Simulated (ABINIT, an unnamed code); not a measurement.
SiC (F-43m), treated twice.

```
Si C
1.0
     0.00000    2.17900    2.17900
     2.17900    0.00000    2.17900
     2.17900    2.17900    0.00000
Si C
1 1
Cartesian
  0.0000 0.0000 0.0000
  1.0895 1.0895 1.0895
```

The cell and positions come from the Crystallography Open Database and are kept as given unless a step says otherwise.

The first (ABINIT, G0W0 on PBE, norm-conserving files, 8×8×8 mesh, 157 bands, screening to 283 eV, Godby-Needs plasmon pole) moved the gap on the mesh from 1.36 eV to 2.13 eV.

**Question.** What gap does the second give (ABINIT, G0W0 on PBE, norm-conserving files, 8×8×8 mesh, 157 bands, screening to 283 eV, von der Linden-Horsch plasmon pole)?

2.12 eV, that is −0.01 eV from the first. These two treatments agree here; that need not hold for other pole counts or grids.

In the G0W0 run levels were corrected at 2 k points alone, so a gap called «on the mesh» is the least over those, and an edge elsewhere would be missed.

Wall times in the study that this comes from, which may hold more runs than are used here (ABINIT, PBE, SiC, 2 atoms, k-mesh 8×8×8, cutoff 37 Ha), all on 8 MPI ranks of Intel Xeon at 2.80GHz (Skylake/Cascade Lake), shared host:

| run | bands | screening cutoff | frequencies | runs | wall time |
| --- | --- | --- | --- | --- | --- |
| SCF | – | – | – | 1 | 5.3 s |
| states at fixed density | 387 | – | – | 1 | 13 s |
| screening | 157 | 10.4 Ha | plasmon pole | 1 | 2.9 min |
| G0W0 self-energy | 157 | 10.4 Ha | plasmon pole | 2 | 12 to 25 s each |

Each time is that of one step. Some steps read the files of earlier runs, which need not all be listed here.

[Paths, hosts, dates, memory and timing lines, banners, echoed tables and standing remarks are left out of the program output.]

[Logs are printed without paths, hosts, clocks, repeated set-up lines and the standing remarks that a program may print on its own settings, such as how far it seeks lower states.]

[Runs of the session that timed out or met a known fault of the program may be left out.]

[Hosts, paths, dates, database ids (printed as entryN), source tags and the programs' standing remarks are cut or masked in the printed files.]

[G0W0 gaps are taken among the corrected bands and points alone; a level outside them can change the order at an edge.]

[Where the unnamed code stands beside ABINIT at settings called matched, ABINIT's density can come from a denser mesh and the files from another edition; pairs whose starting gaps differed by over 0.03 eV were left out, so agreement reads better than it is.]
